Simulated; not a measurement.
# Te_O in Li2O (Fm-3m), charge 0

Wanted: the geometry of Te_O at charge 0 in Li2O (Fm-3m), and the states that it brings. We take a cell of 81 host atoms with 1 O taken out and 1 Te put in.

Method: plane-wave PAW DFT, PBEsol; relaxation and single points of a defect supercell.

This is a report of a sequence of runs, with most program output left out.

## 1. Set-up

The cell holds 81 atoms: 54 Li, 26 O and 1 Te. Cell: a = 9.712 Å, b = 9.712 Å, c = 9.712 Å, α = 60.0°, β = 60.0°, γ = 60.0°. It derives from Li2O (space group Fm-3m). Nearest the centre at fractional (0.667, 0.333, 0.667): Te72 at 0.00 Å, Li62 at 1.98 Å, Li44 at 1.98 Å, Li58 at 1.98 Å, Li40 at 1.98 Å, Li31 at 1.98 Å, Li68 at 1.98 Å, Li34 at 1.98 Å.

Coordinates:

Known beforehand: the electronic dielectric constant, 2.94, and the static one, 7.44, from a response run on this crystal (DFPT, PBEsol) at that run's own cell.

The cell's shortest repeat is 9.7 Å.

## 2. Geometry, PBEsol

Each atom starts 0.05 Å or so off its site in a random direction: a symmetric start keeps its symmetry, and would miss off-centre moves and Jahn–Teller distortions. Forces are taken at one point at (¼, ¼, ¼).

File q0.relax/input.yaml:

```yaml
crystal:
  lattice:
    - [0.0, 2.28906309, 2.28906309]
    - [2.28906309, 0.0, 2.28906309]
    - [2.28906309, 2.28906309, 0.0]
  atoms:
    - { symbol: Li, position: [0.75, 0.75, 0.75] }
    - { symbol: Li, position: [0.25, 0.25, 0.25] }
    - { symbol: O, position: [0.0, 0.0, 0.0] }
  supercell: [3, 3, 3]
  defects: [{ substitution: { at: 71, symbol: Te } }]
basis:
  ecutwfc: 420
  xc_grid: 2
hamiltonian:
  xc: pbesol
  pseudopotentials: { kind: paw, paw: { folder: soft_1 }, xc_functional: pbe }
kpoints:
  mp_grid: { grid: [1, 1, 1], shift: [0.25, 0.25, 0.25] }
scf:
  occupations: { method: fixed }
  max_iter: 80
output:
  forces: true
  charged_corrections: { epsilon: 2.94, static_epsilon: 7.44 }
relax:
  f_tol: 0.02
  max_steps: 80
  random_displacement: { amplitude: 0.05, seed: 891 }
checkpoint:
  write: "../q0.relax.run"
  compress: false
  write_wavefunctions: true
  write_every: 100000
```

Launch:

```sh
dft run input.yaml --threads 4 --pin off --max-ram 7536MiB --backend cpu --events-out ev --progress --plain --runs-dir out
```

The job ended after 52 s (4 threads of Arm Neoverse V1, shared host; peak memory 1.3 GiB; 3.2 min of CPU time).

The steps of the relaxation:

```csv
step,energy less that of the first step (eV),largest force component (eV/Å)
1,0.0000,4.7928
2,-6.3254,1.8987
3,-8.2782,0.1695
4,-8.3303,0.0361
5,-8.3245,0.0430
6,-8.3316,0.0048
```

Relaxation step 5 was tried and not accepted.

The atoms that moved most (Å, from the sites as typed, ahead of the random displacement, the mean shift of all atoms taken out):

```csv
atom,dx,dy,dz,length
Li71,0.212,0.213,0.212,0.368
Li31,-0.212,-0.213,-0.212,0.368
Li44,0.214,-0.208,-0.210,0.365
Li40,0.209,-0.214,0.209,0.365
Li34,0.209,0.208,-0.214,0.364
Li68,-0.208,-0.208,0.213,0.364
Li58,-0.213,0.208,0.208,0.363
Li62,-0.208,0.213,-0.207,0.363
```

The largest force component ends at 0.0048 eV/Å, within the tolerance of 0.02 eV/Å. The energy fell by 8.33 eV, counted from the randomly displaced start.

Neighbours of Te72 at the end:

```csv
atom,distance (Å)
Li40,2.346
Li44,2.346
Li68,2.346
Li62,2.347
Li34,2.347
Li58,2.347
Li71,2.350
Li31,2.351
```

## 3. Single point

Defect states can disperse in a cell of this size, so the energy is taken again at a 2×2×2 shifted mesh, on the relaxed structure. This run also reports how far each state near the gap is spread.

The sampling is now a 2×2×2 shifted mesh.

File q0.point/input.yaml:

```yaml
crystal:
  checkpoint: "../q0.relax.run"
  host: checkpoint
basis:
  ecutwfc: 420
  xc_grid: 2
hamiltonian:
  xc: pbesol
  pseudopotentials: { kind: paw, paw: { folder: soft_1 }, xc_functional: pbe }
kpoints:
  mp_grid: { grid: [2, 2, 2], shift: [0.5, 0.5, 0.5] }
scf:
  occupations: { method: fermi_dirac, width: 0.01 }
  max_iter: 80
output:
  forces: true
  eigenvalues: true
  charged_corrections:
    epsilon: 2.94
    static_epsilon: 7.44
    defect_position: [0.666667, 0.333333, 0.666667]
  eigenstates: { localisation: true }
  populations: true
  band_densities: [{ bands: [v1, v1] }, { bands: [c1, c1] }]
  write_density: true
  write_potential: true
  volumetric_format: npy
  elf: true
checkpoint:
  read: "../q0.relax.run"
  write: "../q0.point.run"
  compress: false
  write_wavefunctions: false
  write_every: 100000
```

It took 67 s on 4 threads; peak memory 3.1 GiB.

Under PBEsol at a 2×2×2 shifted mesh the largest force component on this structure is 0.04 eV/Å.

From eigenstates.tsv, first k-point; energies on the run's zero. The participation number counts the atoms that a state is spread over, of 81; bands count from 0.

```csv
spin,band,energy (eV),occupation,participation,largest share on,share
both,161,3.169,2.00,22.8,O21,0.07
both,162,3.233,2.00,26.3,O69,0.06
both,163,3.233,2.00,26.3,O18,0.06
both,164,4.588,2.00,6.5,Te72,0.35
both,165,4.710,2.00,6.8,Te72,0.34
both,166,4.711,2.00,6.8,Te72,0.34
both,167,8.863,0.00,67.3,Li32,0.03
both,168,8.902,0.00,74.7,Li62,0.02
both,169,8.902,0.00,74.7,Li68,0.02
both,170,9.160,0.00,71.3,Li31,0.03
both,171,9.513,0.00,72.2,Li40,0.03
```

Under PBEsol at the first k-point of a 2×2×2 shifted mesh, the highest filled state is spread over 7 of 81 atoms, and the lowest empty one, 4.15 eV above it, is spread over 67 of 81 atoms.

Valence electrons by atom (Löwdin), nearest atoms first, with the excess over far atoms of the same element, which can also hold differences between inequivalent host sites (the log counts sites from 0):

```csv
atom,distance from the centre (Å),electrons,excess
Te72,0.01,17.061,-
Li34,2.34,2.305,0.023
Li40,2.34,2.305,0.023
Li44,2.34,2.305,0.023
Li71,2.34,2.305,0.023
Li62,2.35,2.305,0.023
Li58,2.35,2.305,0.023
Li68,2.35,2.305,0.023
```

Smooth density of the highest filled band in the ac plane at fractional y = 0.333, through the centre, with atoms of O and Te within 0.45 Å of it.

Ten even steps from '0' (0.00 Å⁻³) to '9' (0.14 Å⁻³), each cell a mean:
```
000000001981000001310000000
000000000121000000000000000
000000000000000000000000000
000000000000012321000000000
000000000000124653100000000
000000000000135764210000000
000000000000024555100000001
220000012210002328821100003
111000001120000101773420001
000000000000000000256641000
000000000000000001257742000
000000000000000000134431000
000000000000000000011110000
000000000000000000000000000
200000000000000001100000026
710000000000000001200000029
582000000000000001200000001
153100000000000000110000000
011000000000000000000000000
000000000000000000000000000
000000000000000000000000000
000000121000000000000000000
000000167000000001200000000
000000025620000001200000000
```
Columns run along a (9.7 Å), rows up along c (9.7 Å). Atoms in or near the plane, at fractional coordinates: O at (0.00, 0.00), O at (0.01, 0.32), O at (0.01, 0.67), O at (0.32, 0.01), O at (0.33, 0.33), O at (0.32, 0.67), O at (0.67, 0.01), O at (0.67, 0.32), Te at (0.67, 0.67).

Smooth density of the lowest empty band in the ac plane at fractional y = 0.333, through the centre, with atoms of O and Te within 0.45 Å of it.

Values in units of 1e-2 Å⁻³, 13 rows by 16 columns, each cell a mean:
```
0.9 0.2 0.2 0.3 0.2 0.5 0.2 0.1 0.2 0.1 0.4 0.4 0.1 0.3 0.3 0.3
0.1 0.1 0.3 0.4 0.4 0.2 0.1 0.1 0.2 0.2 0.1 0.1 0.1 0.4 0.5 0.3
0.2 0.2 0.2 0.2 0.2 0.2 0.2 0.2 0.1 0.1 0.1 0.1 0.2 0.2 0.2 0.2
0.4 0.1 0.1 0.1 0.3 0.4 0.1 0.1 0.1 0.1 0.1 0.1 0.1 0.1 0.1 0.4
1.0 0.2 0.1 0.1 0.3 1.1 0.3 0.1 0.1 0.1 0.2 0.2 0.1 0.1 0.1 0.4
0.1 0.1 0.1 0.2 0.1 0.1 0.1 0.1 0.2 0.2 0.1 0.1 0.1 0.1 0.2 0.1
0.3 0.4 0.3 0.2 0.2 0.2 0.4 0.4 0.3 0.1 0.1 0.1 0.1 0.1 0.1 0.2
0.1 0.3 0.4 0.1 0.2 0.2 0.2 0.4 0.3 0.1 0.2 0.1 0.2 0.2 0.1 0.2
0.9 0.1 0.2 0.2 0.5 1.7 0.4 0.2 0.2 0.1 1.1 0.6 0.1 0.2 0.1 0.5
0.3 0.1 0.1 0.2 0.2 0.3 0.2 0.1 0.2 0.1 0.2 0.3 0.1 0.4 0.4 0.1
0.2 0.1 0.1 0.2 0.2 0.2 0.2 0.3 0.2 0.1 0.1 0.1 0.1 0.3 0.4 0.3
0.2 0.2 0.2 0.1 0.1 0.1 0.3 0.4 0.3 0.1 0.1 0.1 0.2 0.2 0.1 0.1
1.1 0.2 0.2 0.1 0.4 0.8 0.2 0.3 0.2 0.1 1.0 0.5 0.1 0.2 0.1 0.9
```
Columns run along a (9.7 Å), rows up along c (9.7 Å). Atoms in or near the plane, at fractional coordinates: O at (0.00, 0.00), O at (0.01, 0.32), O at (0.01, 0.67), O at (0.32, 0.01), O at (0.33, 0.33), O at (0.32, 0.67), O at (0.67, 0.01), O at (0.67, 0.32), Te at (0.67, 0.67).

Electrostatic potential energy in the ac plane at fractional y = 0.333, through the centre, with atoms of O and Te within 0.45 Å of it. With pseudopotentials it is smooth inside the atoms' cores, unlike the true potential.

Values in eV, 13 rows by 16 columns, each cell a mean:
```
-24  -4   5   3   1 -17  -7   6   3   5  -8 -17   4   4   4  -5
  6   6   5   0   2   5   6   7   5   5   7   7   6   3   0   4
  5   0   2   6   5   5   3   5   4  -4  -3   4   3   3   5   6
-14   3   3   5 -16 -14   5   6   1 -21  -9 -14   1   6   7 -17
-31 -10   6   5 -10 -31 -10   8   5 -12  -3  -3 -14   6   7 -10
  1   3   5  -1   3   2   3   6   4   3  -7 -17 -10   4   4   5
  4   2   4   4   4   5   3   3   4   5   7   5   4   7   6   4
  1   3   1   6  -4  -4   4   1   5   3  -2   6   3   4   7  -2
-30  -3   5   6 -13 -33 -11   6   6  -4 -31 -19   5   4   6 -22
-15  -5   5   0   4  -7  -6   6   1   3  -6 -15   4   3   2   2
  6   4   5   2   2   6   4   5   3   1   6   5   5   5   1   4
  5   0   1   6   0   3   3   0   5   4   0   4  -2   3   6   2
-22   3   4   5 -21 -29  -2   4   5  -4 -31 -17   5   5   4 -27
```
Columns run along a (9.7 Å; values clipped at the 3rd and 97th percentile), rows up along c (9.7 Å). Atoms in or near the plane, at fractional coordinates: O at (0.00, 0.00), O at (0.01, 0.32), O at (0.01, 0.67), O at (0.32, 0.01), O at (0.33, 0.33), O at (0.32, 0.67), O at (0.67, 0.01), O at (0.67, 0.32), Te at (0.67, 0.67).

## 4. A twin run

The first relaxation is repeated from another random start, with a change in its input.

File q0.try0/input.yaml:

```yaml
crystal:
  lattice:
    - [0.0, 2.28906309, 2.28906309]
    - [2.28906309, 0.0, 2.28906309]
    - [2.28906309, 2.28906309, 0.0]
  atoms:
    - { symbol: Li, position: [0.75, 0.75, 0.75] }
    - { symbol: Li, position: [0.25, 0.25, 0.25] }
    - { symbol: O, position: [0.0, 0.0, 0.0] }
  supercell: [3, 3, 3]
  defects: [{ substitution: { at: 71, symbol: Te } }]
basis:
  ecutwfc: 420
  xc_grid: 2
hamiltonian:
  xc: pbesol
  pseudopotentials: { kind: paw, paw: { folder: soft_1 }, xc_functional: pbe }
kpoints:
  mp_grid: { grid: [1, 1, 1], shift: [0.25, 0.25, 0.25] }
scf:
  occupations: { method: cold, width: 0.1 }
  max_iter: 80
output:
  forces: true
  charged_corrections:
    epsilon: 2.94
    static_epsilon: 7.44
    defect_position: [0.666667, 0.333333, 0.666667]
relax:
  f_tol: 0.02
  max_steps: 40
  random_displacement: { amplitude: 0.05, seed: 990 }
```

Wall time 52 s (4 threads); peak memory 1.3 GiB.

What was changed: wide smearing. The energy stays within 0.1 meV, so this change doesn't matter here.

From the caveats of place-levels on the PBEsol run of this state at a 2×2×2 shifted mesh, each cut to its opening words:

- charge 0: its alignment with the host at atomic sites is doubtful: the mean over the far sites moves by +0.5124 eV from their farther parts to their nearer, more than [...]
- charge 0: its displacements don't fall off away from the defect: farther atoms stand 0.016 Å off the host's places

## 5. Summary of results

| Property | Result |
| --- | --- |
| charge | 0 |
| total moment | none, the run has no spin polarisation |
| energy gained in the first finished relaxation of this state as set up | 8.33 eV, from the randomly displaced start |
| largest displacement from the ideal sites | 0.37 Å |
| neighbours of Te72 | Li 2.35, Li 2.35, Li 2.35, Li 2.35, Li 2.35, Li 2.35, Li 2.35, Li 2.35 Å |
| move of Te72 off its site | 0.00 Å |
| highest filled state at the first k-point | spread over 7 of 81 atoms |
| lowest empty state at the first k-point | 4.15 eV above it, spread over 67 of 81 atoms |

What this shows: At charge 0 the cell relaxes by 8.33 eV from its start (a figure that depends in part on that start) in its first finished relaxation; after the last one (PBEsol) atoms stand up to 0.37 Å from the ideal sites; at the first k-point the highest filled state is spread over 7 of 81 atoms and the lowest empty one lies 4.15 eV above it. place-levels (PBEsol) holds charge 0 at 0 μB, and puts (+1/0) at 0.76 eV and (0/−1) at 5.16 eV (with band filling) above the valence top, with a gap of 4.88 eV. The energy fell by 8.332 eV from the randomly displaced start; against the sites as typed, Li71 ends farthest off, by 0.37 Å, once the mean shift is taken out. Limits: PBEsol makes the gap too small and tends to spread out bound carriers; spin–orbit coupling, which can matter with heavy atoms, is left out.

[Logs are printed without paths, hosts, clocks, repeated set-up lines and the standing remarks that a program may print on its own settings, such as how far it seeks lower states.]

[Hosts, paths, dates, database ids (printed as entryN), source tags and the programs' standing remarks are cut or masked in the printed files.]

[A defect's name tells the site on which it was built; relaxed atoms can leave that site.]

[For some hosts the program warned that the k-mesh of the response run may be too coarse for force constants and the static dielectric constant; such warnings are not shown here.]
